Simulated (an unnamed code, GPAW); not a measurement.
# TePtSe (model structure): what the settings do to the optical spectrum, part 2 of 2

Aim: to see which settings the spectrum of TePtSe (model structure) depends on. The structure is a model built here, which may or may not match a known phase. The cell is first relaxed with the unnamed code.

GPAW 26.7.0; DFT, LDA, plane-wave PAW (GPAW data sets), scalar-relativistic, RPA, optical limit.

So far. Step 8 (Scissors of 1 eV): The static polarisability goes from 8.80 to 6.21 Å. Step 9 (Coarser mesh, 12×12×1): Against step 4 (now k-mesh 12×12×1), the direct gap on the mesh goes from 1.22 eV to 1.36 eV.

## Step 10: Dielectric function on the coarser mesh, 12×12×1

The spectrum is a sum over the zone, so the mesh is the first thing to converge.

This step: DFT, LDA, plane-wave PAW (GPAW data sets), scalar-relativistic, RPA, optical limit (GPAW 26.7.0).

File df.py:

```python
from gpaw.response.df import DielectricFunction

df = DielectricFunction('full.gpw', frequencies={'type': 'nonlinear', 'domega0': 0.03, 'omega2': 8},
                        ecut=80,
                        eta=0.1,
                        nbands=53,
                        truncation='2D',
                        txt='df.txt')
for direction in ['x']:
    df.get_polarizability(xc='RPA', direction=direction, filename=f'df_{direction}.csv')
```

Launch:

```console
$ OMP_NUM_THREADS=1 python df.py
```

This step gave:

```
static polarisability along x : 8.633 Å
```

The sum runs over mesh points 0.16 Å⁻¹ apart with no interpolation, so peaks are partly noise of the mesh and static values carry its error.

The absorbance of the free sheet has structure finer than the step of the table below, so its rows give means over 0.5 eV, whole bins alone (the curve runs from 0 to 17.6 eV). Peaks (eV: height): base run 1.56: 13.2, 1.84: 11.9, 2.86: 10.9, 5.77: 15.5, 6.66: 15.1, 11.25: 9.36; dielectric function on the coarser mesh, 12×12×1 1.70: 14.2, 2.70: 11.4, 3.76: 10.9, 5.87: 18.3, 6.66: 14.4, 11.18: 9.18.

The runs together. Table of absorbance of the free sheet by photon energy; means over each step:

```
photon energy (eV)  base run (%)  dielectric function on the coarser mesh, 12×12×1 (%)
               0.5         0.115                                                 0.104
               1.0          1.70                                                  1.25
               1.5          10.4                                                  11.1
               2.0          9.94                                                  9.09
               2.5          8.81                                                  9.22
               3.0          9.68                                                  9.84
               3.5          8.62                                                  8.36
               4.0          7.66                                                  7.54
               4.5          6.18                                                  6.14
               5.0          8.76                                                  9.10
               5.5          12.8                                                  11.9
               6.0          14.2                                                  14.9
               6.5          13.4                                                  13.1
               7.0          10.3                                                  10.6
               7.5          7.28                                                  7.28
               8.0          5.68                                                  5.74
               8.5          4.93                                                  4.69
               9.0          6.15                                                  6.39
               9.5          6.79                                                  6.48
              10.0          6.00                                                  6.06
              10.5          7.51                                                  7.43
              11.0          8.03                                                  8.32
              11.5          7.55                                                  7.50
              12.0          7.15                                                  7.08
              12.5          6.56                                                  6.40
              13.0          6.33                                                  6.52
              13.5          5.36                                                  5.27
              14.0          5.09                                                  5.16
              14.5          5.15                                                  5.13
              15.0          4.65                                                  4.61
              15.5          4.78                                                  4.71
              16.0          4.66                                                  4.83
              16.5          4.33                                                  4.20
              17.0          3.72                                                  3.75
```

The static polarisability goes from 8.80 to 8.63 Å.

## Step 11: The ladder

Missteps, static runs and runs along another axis are left out of this table.

Results by setting:

```
no.                                               run  static polarisability along x (Å)
  1                          dielectric function, RPA                              8.804
  2                                   tetrahedron sum                              8.374
  3                                  scissors of 1 eV                              6.212
  4  dielectric function on the coarser mesh, 12×12×1                              8.633
```

## Step 12: Results

```yaml
static_polarisability_along_x: 8.80 Å
```

**Reading.** The static polarisability moves most in “scissors of 1 eV” (-29 %), “tetrahedron sum” (-5 %) and “dielectric function on the coarser mesh, 12×12×1” (-2 %). On the mesh the gap is 0.97 eV and the least direct gap 1.22 eV, so on this mesh the band edges lie at different points. Across the runs of step 11 the static polarisability along x runs from 6.21 Å (scissors of 1 eV) to 8.80 Å (dielectric function, RPA). Excitons and phonon-assisted transitions are missing; LDA gaps are as a rule too small, which pulls the onset down and the polarisability up. Spin-orbit coupling is left out although heavy atoms are present. The curves end at 18 eV, about where the summed bands run out. GPAW gives the polarisability directly, with the Coulomb interaction cut off across the sheet. In this version of GPAW the matrix elements of the optical limit are incomplete, which can lower ε − 1 by up to a tenth where first-row anions or d states rule, and shift it by more in d metals. In the base run the sum runs over mesh points 0.11 Å⁻¹ apart with no interpolation, so peaks are partly noise of the mesh; over so small a direct gap single mesh points weigh heavily, so ε∞, n and their changes from run to run can be far off. Besides steps told in other documents, this task had 1 run with a known fault of program or setting; those not told in a step above aren't shown.

[Machine, clock and banner lines and Python warnings are left out of the logs.]

[Logs are printed without paths, hosts, clocks, repeated set-up lines and the standing remarks that a program may print on its own settings, such as how far it seeks lower states.]

[Hosts, paths, dates, database ids (printed as entryN), source tags and the programs' standing remarks are cut or masked in the printed files.]
